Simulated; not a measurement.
# Effective band structure of Pt3Ag, part 2 of 2

Aim: the bands of Pt3Ag unfolded onto the small cell's zone, to see what the superstructure does to them. Spin–orbit coupling is left out of the bands unless a step names it.

DFT, r2SCAN, plane-wave PAW, default files, scalar-relativistic (the session's first sound run).

So far: Set-up; Effective bands.

The database entry behind the starting cell is an old determination (1943), so it need not match the best structure at ambient conditions.

## 2. Effective bands (continued)

ELF in the ac plane at fractional y = 0.000, with atoms of Pt and Ag within 0.2 Å of it. It is the smooth field of the valence electrons, not physical close to the nuclei.

Values, 14 rows by 14 columns, each cell a mean:
```
0.76 0.67 0.52 0.32 0.17 0.14 0.14 0.14 0.14 0.14 0.20 0.38 0.57 0.70
0.61 0.55 0.41 0.24 0.16 0.18 0.19 0.19 0.19 0.17 0.17 0.29 0.47 0.57
0.41 0.36 0.25 0.18 0.20 0.25 0.27 0.28 0.27 0.24 0.19 0.19 0.29 0.38
0.21 0.19 0.17 0.20 0.28 0.37 0.42 0.44 0.41 0.34 0.25 0.19 0.17 0.20
0.14 0.15 0.19 0.26 0.38 0.53 0.60 0.62 0.59 0.48 0.34 0.24 0.17 0.14
0.13 0.15 0.21 0.30 0.47 0.63 0.67 0.67 0.67 0.59 0.41 0.27 0.19 0.14
0.12 0.15 0.22 0.32 0.50 0.65 0.67 0.66 0.67 0.62 0.44 0.28 0.19 0.14
0.12 0.15 0.22 0.31 0.48 0.64 0.67 0.67 0.67 0.60 0.42 0.27 0.19 0.14
0.13 0.14 0.20 0.28 0.41 0.57 0.64 0.65 0.63 0.53 0.37 0.25 0.18 0.14
0.18 0.17 0.17 0.22 0.30 0.41 0.48 0.50 0.47 0.38 0.28 0.20 0.16 0.17
0.35 0.30 0.21 0.18 0.22 0.28 0.31 0.32 0.30 0.26 0.20 0.18 0.24 0.32
0.55 0.50 0.36 0.21 0.17 0.20 0.22 0.22 0.21 0.19 0.17 0.25 0.41 0.52
0.73 0.65 0.50 0.30 0.17 0.14 0.15 0.15 0.15 0.15 0.19 0.36 0.55 0.67
0.84 0.73 0.55 0.35 0.18 0.13 0.12 0.12 0.13 0.14 0.21 0.41 0.61 0.76
```
Columns run along a (3.9 Å), rows up along c (3.9 Å). Atoms in or near the plane, at fractional coordinates: Pt at (0.50, 0.50), Ag at (0.00, 0.00).

Recipe: projected DOS times atomic cross section and asymmetry factor (unpolarised light, 54.7° from the beam), occupied states only, Fermi edge at 300 K, a Lorentzian width of 0.05 eV growing by 0.05 eV per eV of binding energy, and a resolution of 0.45 eV. Curves are cut 10 eV under the photon energy, above any shell that the free atom's threshold puts out of reach, or at the lower edge of the window: 11.2 eV at 21.2 eV, 11.5 eV at 60 eV, 11.5 eV at 1486.7 eV and 11.5 eV at 5950 eV. A star in tables and legends marks shells that hold the states left over by the projection (1.2 % of the filled ones), a stand-in for orbitals that the files don't project on. Matrix elements of the solid and inelastic losses aren't modelled, nor non-dipole terms, which matter above 3 keV.

Share of each shell in the spectrum's area (%), by photon energy:

```csv
shell,21.2 eV,60 eV,1486.7 eV,5950 eV
Pt 6s,0.2,0.1,0.9,2.7
Pt 5d,84.0,65.9,73.6,87.1
Ag 4d,15.7,34.0,25.2,9.5
```

Cross sections used, in Mb an electron:

```csv
shell,21.2 eV,60 eV,1486.7 eV,5950 eV
Pt 6s,0.067,0.011,2.6e-4,2.4e-5
Pt 5d,3.6,1.1,0.0022,8.3e-5
Ag 4d,1.9,1.5,0.0021,2.5e-5
```

States with weight above 0.08 nearest the zero at Γ of the zone, within the window kept, -8.8 to 3.8 eV (levels that the program groups as degenerate share a row):

```csv
E (eV),"weight, total"
-4.29,2.74
-2.61,1.46
-0.75,0.24
-0.62,0.50
```

States with weight above 0.08 nearest the zero at X of the zone, within the window kept, -8.8 to 3.8 eV (levels that the program groups as degenerate share a row):

```csv
E (eV),"weight, total"
-7.32,0.66
-7.14,0.33
-6.92,0.99
-4.29,0.09
-2.61,0.18
-0.75,0.92
-0.62,0.50
0.23,0.33
0.78,1.00
2.16,1.00
```

States with weight above 0.08 nearest the zero at U of the zone, within the window kept, -8.8 to 3.8 eV (levels that the program groups as degenerate share a row):

```csv
E (eV),"weight, total"
-6.57,0.81
-6.23,0.16
-5.79,0.92
-3.14,0.87
-3.13,0.12
-1.71,0.51
-1.10,0.40
-0.92,0.28
-0.11,0.53
```

States with weight above 0.08 nearest the zero at K of the zone, within the window kept, -8.8 to 3.8 eV (levels that the program groups as degenerate share a row):

```csv
E (eV),"weight, total"
-6.57,0.81
-6.23,0.16
-5.79,0.92
-3.14,0.87
-3.13,0.12
-1.71,0.51
-1.10,0.40
-0.92,0.28
-0.11,0.53
```

At this lattice the functional leaves a pressure of 13.4 GPa, which widens the bands against the functional's own equilibrium. At the Fermi level the DOS is 2.91 states/eV a cell, and on the broadened curves Pt 5d holds 81 % of the total there.

## 3. With LDA

This step: DFT, LDA, plane-wave PAW, default files, scalar-relativistic.

The run is repeated with LDA on the same cell, to see how much the levels hang on the functional.

Input file input.yaml:

```yaml
crystal:
  lattice:
    - [3.9, 0.0, 0.0]
    - [0.0, 3.9, 0.0]
    - [0.0, 0.0, 3.9]
  atoms:
    - { symbol: Pt, position: [0.5, 0.5, 0.0] }
    - { symbol: Pt, position: [0.5, 0.0, 0.5] }
    - { symbol: Pt, position: [0.0, 0.5, 0.5] }
    - { symbol: Ag, position: [0.0, 0.0, 0.0] }
kpoints:
  mp_grid: { grid: [10, 10, 10] }
scf:
  occupations: { method: fermi_dirac, width: 0.05 }
  n_extra_bands: 10
hamiltonian:
  xc: lda
  pseudopotentials: { kind: paw }
output:
  forces: true
  stress: true
  eigenstates:
    kpoints:
      - [0.0, 0.0, 0.0]
      - [0.0, 0.08333333, 0.0]
      - [0.0, 0.16666667, 0.0]
      - [0.0, 0.25, 0.0]
      - [0.0, 0.33333333, 0.0]
      - [0.0, 0.41666667, 0.0]
      # [... 44 more points ...]
      - [0.16666667, 0.0, 0.0]
      - [0.08333333, 0.0, 0.0]
    e_range: [-9.0, 4.0]
    unfold: { supercell_matrix: [[-1, 1, 1], [1, -1, 1], [1, 1, -1]] }
```

On the command line:

```bash
dft run input.yaml --threads 4 --pin off --max-ram 8192MiB --backend cpu --events-out ev --progress --plain --runs-dir out
```

Numbers of over 12 decimals in the logs are rounded to 6 here.

The log of the run:

```text
[...]
Crystal: 4 atoms, lattice volume = 59.319 Å³
Basis set: ecut = 420 eV, 1189 PW (Γ)
Bands: 47, of which v1, the nominal top of the filled ones, is band 37 counted from 1 (36 counted from 0)
Symmetry: 48 space group operations
[...]
k-points: 56 of 1000
[...]
SCF iter   1: F=—  HF=-44193.030444 eV  |F-HF|=—  |Δ(HF+E_count)|=         —  Δρ=1.02e-2  dr2=4.40e-2  ethr=1.77e-3  ⟨swp⟩=5.9  Hψ=9328  notcnv=0  defer=8
[...]
SCF iter   6: F=-44193.021702 eV  HF=-44193.021703 eV  |F-HF|=6.41e-8  |Δ(HF+E_count)|=   2.95e-7  Δρ=8.99e-6  dr2=7.90e-8  ethr=1.37e-10  ⟨swp⟩=8.3  Hψ=10780  notcnv=0
SCF 1 converged in 6 iterations: F = -44193.021702 eV  dr2 = 7.90e-8
[...]
NSCF: frozen V_eff on 52 k-points
SCF converged after 6 iterations
Free energy (F): -44193.021702 eV
[...]
Internal energy: -44192.988872 eV  (E = F + TS)
E sigma→0 (E₀):  -44193.005287 eV
Entropy (-TS):   -0.032830 eV (-8.208 meV/atom)
Fermi energy:    22.494906 eV
[...]
--- Stress (GPa, compression-positive) ---
        2.311882      -0.000000       0.000000
       -0.000000       2.311882       0.000000
        0.000000       0.000000       2.311882
  P = ⅓ Tr σ = 2.3119 GPa (23.119 kbar)
--- Band table (eV; the first three rows and the last of 56) ---
  k-point 0: bands = [... 33 lower, 22.7980, 23.2413, 23.2413, 23.2413, 24.3870, 24.3870, 24.3870, 31.1438, ... 6 higher]
  k-point 1: bands = [... 33 lower, 22.6793, 22.7271, 22.7271, 23.2416, 23.7386, 25.1901, 25.1901, 31.0033, ... 6 higher]
  k-point 2: bands = [... 33 lower, 22.1011, 22.1011, 22.3714, 22.3835, 23.2425, 26.4977, 26.4977, 30.6664, ... 6 higher]
  k-point 55: bands = [... 33 lower, 22.1023, 22.1023, 22.1023, 22.1390, 22.7953, 22.7953, 22.7953, 28.0099, ... 6 higher]
```

Wall time 1.3 s (4 threads of AMD EPYC 9R45, shared host); peak memory 0.5 GiB; 4.4 s of CPU time.

This step gave:

```
free energy             : -44193.0217 eV
energy at zero smearing : -44193.0053 eV
smearing term TS        : 0.03283 eV
Fermi energy            : 22.49 eV
pressure                : 2.312 GPa
```

A(k,E), total over k along the path and E. Zero: Fermi level.

Ten even steps from '0' (0.01 eV⁻¹) to '9' (2.52 eV⁻¹), each cell a mean:
```
000000010000000000000000000020
000000010001000000000001000000
000000110002000000000000000002
000000300000000000000002000002
000000200000100000000010000001
000002430000100000000020012224
000016432100200000000232110023
321257542210021222113752111246
111163233331122111236431221232
012551022222123101242211022220
544431002124422354211102112220
345610002212323433422003311210
124210001321266211344113310100
984200000133545999888543222200
552000000036324555432344234000
013200000245431000011112454100
000310003433210000000000354400
000143135421200000000001212441
000246662100110000000112000156
000201310000020000013331000012
001100000000011000021000000000
002000000000002000110000000000
```
Columns: k along the path (Å⁻¹) from 0 to 7.23 (not evenly spaced); rows upwards: E (eV) from -8.7 to 3.7.

Peaks of A(k,E) at the labelled points: for each region the eleven nearest the zero at most, each over 6 % of that point's highest, and the highest may be left out; weight and spread sum the levels within three half widths or 0.3 eV, so near peaks share levels. Peaks of the spectral function:

```csv
point,weight on,E (eV),A (1/eV),weight near the peak,rms spread of levels (eV)
Γ,total,-4.12,4.419,2.754,0
Γ,total,-2.42,2.415,1.475,0
Γ,total,-0.48,1.049,0.715,0.075
X,total,-6.7,1.992,1.979,0.193
X,total,-4.12,0.164,0.082,0
X,total,-2.4,0.325,0.175,0
X,total,-0.56,2.082,1.428,0.077
X,total,0.74,1.786,1.333,0.192
X,total,1.9,1.658,0.998,0
U,total,-6.34,1.48,1.031,0.139
U,total,-5.6,1.636,1.153,0.174
U,total,-3.02,1.704,1.143,0.134
U,total,-1.52,0.987,0.988,0.296
U,total,-0.92,1.244,0.743,0.058
U,total,-0.12,0.952,0.535,0
K,total,-6.34,1.48,1.031,0.139
K,total,-5.6,1.636,1.153,0.174
K,total,-3.02,1.704,1.143,0.134
K,total,-1.52,0.987,0.988,0.296
K,total,-0.92,1.244,0.743,0.058
K,total,-0.12,0.952,0.535,0
L,total,-7.34,1.254,1,0.247
L,total,-6.8,0.557,1,0.247
L,total,-4.62,1.094,1.25,0.211
L,total,-4.22,1.524,2,0.363
L,total,-3.74,1.425,1.5,0.246
L,total,-0.42,2.329,2.25,0.204
L,total,0.3,1.401,0.75,0
W,total,-5.6,1.285,1.896,0.358
W,total,-5.06,1.723,1.392,0.253
W,total,-4.44,1.793,1.135,0.189
W,total,-2.74,0.371,0.481,0.219
W,total,-2.26,0.762,1.02,0.347
W,total,-1.78,0.978,0.897,0.245
W,total,-0.68,0.797,0.461,0.001
W,total,0.74,0.823,0.5,0
```

Levels are drawn here with a half width of 0.2 eV, so heights of A(k,E) don't compare between steps with other widths.

## 4. Summary of results

```json
{"least gap of the main run, on its meshes and path": "under 0.05 eV or none", "weight of the stored levels near the edges (6 eV each way at most) held by levels of under half a state": "38 %, in 9.4 levels a point", "strongest listed peak within 13 eV of the zero, at 1486.7 eV": "4.0 eV binding, mostly Pt 5d", "strongest listed peak within 13 eV of the zero, at 21.2 eV": "1.0 eV binding, mostly Pt 5d", "Pt 5d centre of the filled part": "-3.37 eV (9.0 states an atom)"}
```

In Pt3Ag, 40 % of the unfolded weight of the stored levels near the edges (6 eV each way at most) lies in levels of weight 0.8 or more, which follow one band of the small cell, and 38 % in levels under 0.5; close or degenerate levels can share a band's weight without a visible splitting, and the cell has no clear gap on its mesh. At 21.2 eV the valence spectrum has its highest listed peaks within 10.8 eV at 1.0 eV (Pt 5d), 3.2 eV (Pt 5d), 4.0 eV (Pt 5d) and 6.0 eV (Pt 5d). At 1486.7 eV the valence spectrum has its highest listed peaks within 11.1 eV at 1.0 eV (Pt 5d), 3.2 eV (Pt 5d), 4.0 eV (Pt 5d) and 6.0 eV (Pt 5d). The shell named is the one with most of the intensity, cross sections included, not always the one with most states there. Semilocal functionals put filled localised shells such as Ag 4d too near the top of the filled states. Spin–orbit coupling is left out, which matters for the heavy atoms here. The small cell is a construct: the lattice that results if the sites told apart by the superstructure are taken as alike. No such crystal need exist. Point labels of the unfolded spectra are those of the small cell's ideal zone; band tables of other cells use their own zones, and a strained cell shifts the points a little. In an ordered cell, fractional weights come from the new period, which folds the small cell's bands onto each other and mixes them.

[Logs are printed without paths, hosts, clocks, repeated set-up lines and the standing remarks that a program may print on its own settings, such as how far it seeks lower states.]

[Hosts, paths, dates, database ids (printed as entryN), source tags and the programs' standing remarks are cut or masked in the printed files.]

[Maps of the electrostatic potential energy from the program leave out the sawtooth potential of an applied field or a dipole correction, so their vacuum need not be flat; work functions include it.]
